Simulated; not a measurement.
# AlN (F-43m): Mo_Al, q = −1, part 2 of 2

One charge state (−1) of a substitutional impurity in AlN (F-43m), run in a cell of 54 host atoms with 1 Al taken out and 1 Mo put in.

Plane-wave PAW DFT, r2SCAN; relaxation and single points of a defect supercell at fixed charge in a uniform background.

So far: The starting structure; Relaxing the atoms, r2SCAN.

**3. Single point**

Level of this step: plane-wave PAW DFT, r2SCAN; single point of a charged defect supercell on the structure relaxed with r2SCAN; PAW set soft_1.

Defect states can disperse in a cell of this size, so the energy is taken again at a 2×2×2 shifted mesh, on the relaxed structure. This run also reports how far each state near the gap is spread.

The sampling is now a 2×2×2 shifted mesh.

Input file qm1.point/input.yaml:

```yaml
crystal:
  checkpoint: "../qm1.relax.run"
  host: checkpoint
total_charge: -1
basis:
  ecutwfc: 500
  xc_grid: 2
hamiltonian:
  xc: r2scan
  pseudopotentials: { kind: paw, paw: { folder: soft_1 } }
kpoints:
  mp_grid: { grid: [2, 2, 2], shift: [0.5, 0.5, 0.5] }
scf:
  occupations: { method: fermi_dirac, width: 0.01 }
  max_iter: 60
output:
  forces: true
  eigenvalues: true
  charged_corrections:
    epsilon: 4.64
    static_epsilon: 8.51
    defect_position: [0.333333, 0.666667, 0.666667]
  eigenstates: { localisation: true }
  populations: true
  band_densities: [{ bands: [v1, v1] }, { bands: [c1, c1] }]
  write_density: true
  write_potential: true
  volumetric_format: npy
checkpoint:
  read: "../qm1.relax.run"
  write: "../qm1.point.run"
  compress: false
  write_wavefunctions: false
  write_every: 100000
```

Command:

```
dft run input.yaml --threads 4 --pin off --max-ram 7536MiB --backend cpu --events-out ev --progress --plain --runs-dir out
```

Numbers of over 12 decimals in the logs are rounded to 6 here.

The program printed:

```text
[...]
crystal.checkpoint: the structure is that of <dir>, a `relax` run, at its step 11: its result, under r2scan at a charge of -1 e; 54 atoms read, 0 with a starting moment; crystal.structure_sha256 for this input is
[...]
Crystal: 54 atoms, lattice volume = 563.102 Å³
Basis set: ecut = 500 eV, 14331 PW (Γ), exchange–correlation on 144×144×144 points (8 copies of the dense FFT grid, shifted against one another)
Bands: 168, of which v1, the nominal top of the filled ones, is band 114 counted from 1 (113 counted from 0)
Symmetry: 1 space group operations
[...]
k-points: 4 of 8 (time reversal used)
[...]
Stability of the state it starts from, as read at its close in the unpolarized treatment: not read negative (Ritz values of 1 − χ₀K, real part plus size of imaginary part, from 1.1 to 2.3, by its mixing steps under no symmetry)
[...]
SCF iter   8: F=-29477.921072 eV  HF=-29477.921072 eV  |F-HF|=4.33e-10  |Δ(HF+E_count)|=   9.69e-8  Δρ=2.59e-6  dr2=3.87e-8  dr2_τ=4.48e-9  ethr=4.39e-11  ⟨swp⟩=16.5  Hψ=5443  notcnv=0
SCF 1 converged in 8 iterations: F = -29477.921072 eV  dr2 = 3.87e-8
[...]
SCF converged after 8 iterations
Free energy (F): -29477.921072 eV
[...]
Internal energy: -29477.921072 eV  (E = F + TS)
E sigma→0 (E₀):  -29477.921072 eV
Fermi energy:    10.681733 eV
[...]
--- Forces (eV/Å), atoms counted from 1 ---
  atom   1  Al     0.05165764     0.01551338     0.07882763
  atom   2  N     -0.05039054    -0.02318259    -0.04240121
  [... 10 atoms left out ...]
  atom  13  Al    -0.02607530     0.04092125     0.00129423
  [... 4 atoms left out ...]
  atom  18  N      0.00199604     0.03249331    -0.04679103
  [... 4 atoms left out ...]
  atom  23  Al     0.06393209    -0.06434776     0.06580337
  [... 6 atoms left out ...]
  atom  30  N      0.06817905    -0.10585973     0.04256272
  atom  31  Al     0.08560595     0.09800130    -0.05028440
  [... 1 atom left out ...]
  atom  33  Al     0.04409512     0.05669436     0.02786859
  atom  34  N     -0.25286857     0.08712696    -0.08518869
  atom  35  Mo     0.18412835    -0.05713275     0.21646259
  atom  36  N     -0.05074467    -0.04503110    -0.16833870
  [... 14 atoms left out ...]
  atom  51  Al     0.00688023    -0.06505663     0.09130204
  [... 3 atoms left out ...]
  max |Σ_I F_I| component: 3.41e-2 eV/Å
--- Charged-cell corrections in eV (Makov–Payne, q = -1.000 e, ε = 4.640 of the electrons, 8.510 with the ions) ---
[...]
E_corr1          = +0.542727  (monopole, q²α_M/2εL)
  F Makov-Payne    = n/a  (the rows are of the electrons' constant alone; dft place-levels tells what screens the charge)
[...]
--- Band table (eV) ---
[...]
[... further k-points left out ...]
--- Löwdin populations: 54 sites ---
  site symbol       q [e]
     0     Al      1.9009
     1      N      6.0560
  [... 10 atoms left out ...]
    12     Al      1.9680
  [... 4 atoms left out ...]
    17      N      5.9541
  [... 4 atoms left out ...]
    22     Al      1.9075
  [... 6 atoms left out ...]
    29      N      5.8511
    30     Al      1.9722
  [... 1 atom left out ...]
    32     Al      1.9229
    33      N      6.0135
    34     Mo     13.2815
    35      N      5.9571
  [... 14 atoms left out ...]
    50     Al      1.9246
  [... 3 atoms left out ...]
  spilling = 0.008145 (of n_electrons = 228.000000)
--- Band densities, each state counted as filled ---
  window                                       electrons  max residual (eV)  cut levels
  bands: [v1, v1]                               2.000000             3.3e-9           0
  bands: [c1, c1]                               2.000000             3.0e-4           0
```

It took 50 s on 4 threads of Arm Neoverse V1, shared host; peak memory 2.6 GiB; 3.2 min of CPU time.

Under r2SCAN at a 2×2×2 shifted mesh the largest force component on this structure is 0.25 eV/Å, so it isn't at rest in these settings.

From eigenstates.tsv, first k-point; energies on the run's zero. The participation number counts the atoms that a state is spread over, of 54; bands count from 0.

| spin | band | energy (eV) | occupation | participation | largest share on | share |
| --- | --- | --- | --- | --- | --- | --- |
| both | 108 | 6.766 | 2.00 | 18.4 | N32 | 0.16 |
| both | 109 | 6.806 | 2.00 | 30.1 | N50 | 0.06 |
| both | 110 | 6.955 | 2.00 | 27.3 | N32 | 0.08 |
| both | 111 | 7.016 | 2.00 | 16.1 | N50 | 0.15 |
| both | 112 | 10.191 | 2.00 | 3.7 | Mo35 | 0.51 |
| both | 113 | 10.297 | 2.00 | 3.1 | Mo35 | 0.56 |
| both | 114 | 11.174 | 0.00 | 4.3 | Mo35 | 0.46 |
| both | 115 | 11.393 | 0.00 | 6.1 | Mo35 | 0.38 |
| both | 116 | 11.666 | 0.00 | 5.9 | Mo35 | 0.38 |
| both | 117 | 12.223 | 0.00 | 45.4 | Al11 | 0.04 |
| both | 118 | 12.401 | 0.00 | 46.6 | Mo35 | 0.05 |

Under r2SCAN at the first k-point of a 2×2×2 shifted mesh, the highest filled state is spread over 3 of 54 atoms, and the lowest empty one, 0.88 eV above it, is spread over 4 of 54 atoms.

Valence electrons by atom (Löwdin), nearest atoms first, with the excess over far atoms of the same element, which can also hold differences between inequivalent host sites (the log counts sites from 0):

| atom | distance from the centre (Å) | electrons | excess |
| --- | --- | --- | --- |
| Mo35 | 0.38 | 13.281 | - |
| N34 | 1.97 | 6.013 | -0.043 |
| N18 | 2.02 | 5.954 | -0.102 |
| N36 | 2.02 | 5.957 | -0.099 |
| N30 | 2.16 | 5.851 | -0.205 |
| Al31 | 2.99 | 1.972 | 0.072 |
| Al13 | 3.00 | 1.968 | 0.068 |
| Al51 | 3.04 | 1.925 | 0.024 |

Smooth density of the highest filled band in the ac plane at fractional y = 0.667, through the centre, with atoms of Al and Mo within 0.45 Å of it.

Ten steps, logarithmic in the rise over the least value, from '0' (0.00 Å⁻³) to '9' (0.36 Å⁻³), each cell a mean:
```
00233332000000000000000000
10244554201110000000000012
22135665411221000000000012
23125777531221000000000001
12214788752221000000000000
00112688874110000000000000
00001368875210000000000000
00012479988642100000000000
00012479989864210000000000
00012357878875321000000000
00001245554555321000000000
00000123321133221000000000
00000011111211110000000000
00000000001222100000000000
00000000001122100000000000
00000000000101100000000000
00000000000000000000000000
00000000000000000000000000
00000000000000000000000000
00000000000000000000000000
01110000000000000000000000
01121000000000000000000000
00010000000110000000000000
00000100000000000000000000
```
Columns run along a (9.3 Å), rows up along c (9.3 Å). Atoms in or near the plane, at fractional coordinates: Al at (0.01, 0.99), Al at (0.00, 0.33), Al at (0.00, 0.66), Al at (0.33, 0.99), Al at (0.33, 0.34), Mo at (0.33, 0.71), Al at (0.67, 0.00), Al at (0.66, 0.34), Al at (0.67, 0.66).

Smooth density of the lowest empty band in the ac plane at fractional y = 0.667, through the centre, with atoms of Al and Mo within 0.45 Å of it.

Ten steps, logarithmic in the rise over the least value, from '_' (0.00 Å⁻³) to '@' (0.47 Å⁻³), each cell a mean:
```
______........______________________________________
____..............__________________________________
____................____....________________________
......__..::----..____..........________________....
..::..____--####**::__..::::::..________________....
::::::..__--##@@@@++......::::::..________________..
......__..--**%%@@##==--........____________________
________..--**%%%%%%##++--..________________________
________..::++##%%%%##++==::..______________________
__________..::==++++++==--::....____________________
__________........................__________________
____________......................__________________
______________........::..........__________________
______________________....__________________________
________________________..__________________________
______________________........______________________
______________________....::....____________________
________________________..........__________________
__________________________........__________________
____________________________________________________
____________________________________________________
____________________________________________________
____________________________________________________
____________________________________________________
```
Columns run along a (9.3 Å), rows up along c (9.3 Å). Atoms in or near the plane, at fractional coordinates: Al at (0.01, 0.99), Al at (0.00, 0.33), Al at (0.00, 0.66), Al at (0.33, 0.99), Al at (0.33, 0.34), Mo at (0.33, 0.71), Al at (0.67, 0.00), Al at (0.66, 0.34), Al at (0.67, 0.66).

Valence density in the ac plane at fractional y = 0.667, through the centre, with atoms of Al and Mo within 0.45 Å of it. It is the smooth field of the valence electrons, not physical close to the nuclei.

Ten steps, logarithmic in the rise over the least value, from '_' (0.1 e/Å³) to '@' (5.9 e/Å³), each cell a mean:
```
____..::::::::..____..::::::::::..____..::::::::::..
::::::::::::::::::::::::........::::::::::........::
--==----------------==----..____::--====--::..__..::
==++++==--======--==++++==--....::--++++++==::....::
==++**++====****++==++**++==--::::--++****++==::..::
--++****++++##%%%%**++****++==--::--==******++--::::
::==++++++++##@@@@@@**++++++==--....--==++++++==::..
__::--======**@@@@@@%%++====----..__..--======--::__
____::::::::==##%%@@%%**--::::::..____..::::::::::__
::::::::....::==++****++--::....::::::::::........::
--====--::....::--======--::....::--====--::..__..::
==++++==--::....::--====--::....::--==++++==::....::
==++****++--::..::==++++++==::..::--++****++==::..::
--++****++==--..::--++++++++--::..--==++****++--::::
::==++++++==--..__::==++++++==::__..--==++++++==::__
__::--====----..____::--====--::____..----====--::__
____..::::::::..____..::::::::::..____..::::::::::__
::::::::........::::::::........::::::::::........::
--====--::____..--======::..__..::--====--::..__..::
==++++==--......--==++++==--....::--++++++==::....::
==++****++--::..--==******==--::::--++****++==::..::
--++****++==--::::==++****++==::..--==******++--::::
..--==++++==--....--==++++++==--....--==++++++==::..
__..----==----..____::--====--::____..--======--::__
```
Columns run along a (9.3 Å), rows up along c (9.3 Å). Atoms in or near the plane, at fractional coordinates: Al at (0.01, 0.99), Al at (0.00, 0.33), Al at (0.00, 0.66), Al at (0.33, 0.99), Al at (0.33, 0.34), Mo at (0.33, 0.71), Al at (0.67, 0.00), Al at (0.66, 0.34), Al at (0.67, 0.66).

From the caveats of place-levels on the r2SCAN run of this state at a 2×2×2 shifted mesh, each cut to its opening words:

- charge −1: its alignment with the host at atomic sites is doubtful: the mean over the far sites moves by +0.1516 eV from their farther parts to their nearer, more than [...]

**4. Results**

| Property | Result |
| --- | --- |
| charge | −1 |
| total moment | none, the run has no spin polarisation |
| energy over the lowest state of this charge, uncorrected | 0.82 eV |
| energy gained in the first finished relaxation of this state as set up | 3.00 eV, from the randomly displaced start |
| largest displacement from the ideal sites | 0.38 Å |
| neighbours of Mo35 | N 1.86, N 2.07, N 2.07, N 2.30, Al 2.79, Al 2.82, Al 2.83 Å |
| correction by place-levels, image charge and alignment (r2SCAN) | -0.15 eV |
| move of Mo35 off its site | 0.38 Å |
| highest filled state at the first k-point | spread over 3 of 54 atoms |
| lowest empty state at the first k-point | 0.88 eV above it, spread over 4 of 54 atoms |

In words: At charge −1 the cell relaxes by 3.00 eV from its start (a figure that depends in part on that start) in its first finished relaxation; after the last one (r2SCAN) atoms stand up to 0.38 Å from the ideal sites; at the first k-point the highest filled state is spread over 3 of 54 atoms and the lowest empty one lies 0.88 eV above it. place-levels (r2SCAN) holds charge −1 at 4 μB (lowest), 2 μB (0.23 eV over the lowest) and 0 μB (0.83 eV over the lowest), and puts (0/−1) at 3.79 eV above the valence top, with a gap of 3.92 eV. Another run of this charge, with another spin or start, lies 0.82 eV lower under r2SCAN at a 2×2×2 shifted mesh, so this is not the ground state. The energy fell by 3.004 eV from the randomly displaced start; against the sites as typed, Mo35 ends farthest off, by 0.38 Å, once the mean shift is taken out. Keep in mind: r2SCAN makes the gap too small and tends to spread out bound carriers; force components of up to 0.25 eV/Å remain in a run at the final settings.

[Logs are printed without paths, hosts, clocks, repeated set-up lines and the standing remarks that a program may print on its own settings, such as how far it seeks lower states.]

[Hosts, paths, dates, database ids (printed as entryN), source tags and the programs' standing remarks are cut or masked in the printed files.]

[A defect's name tells the site on which it was built; relaxed atoms can leave that site.]

[For some hosts the program warned that the k-mesh of the response run may be too coarse for force constants and the static dielectric constant; such warnings are not shown here.]
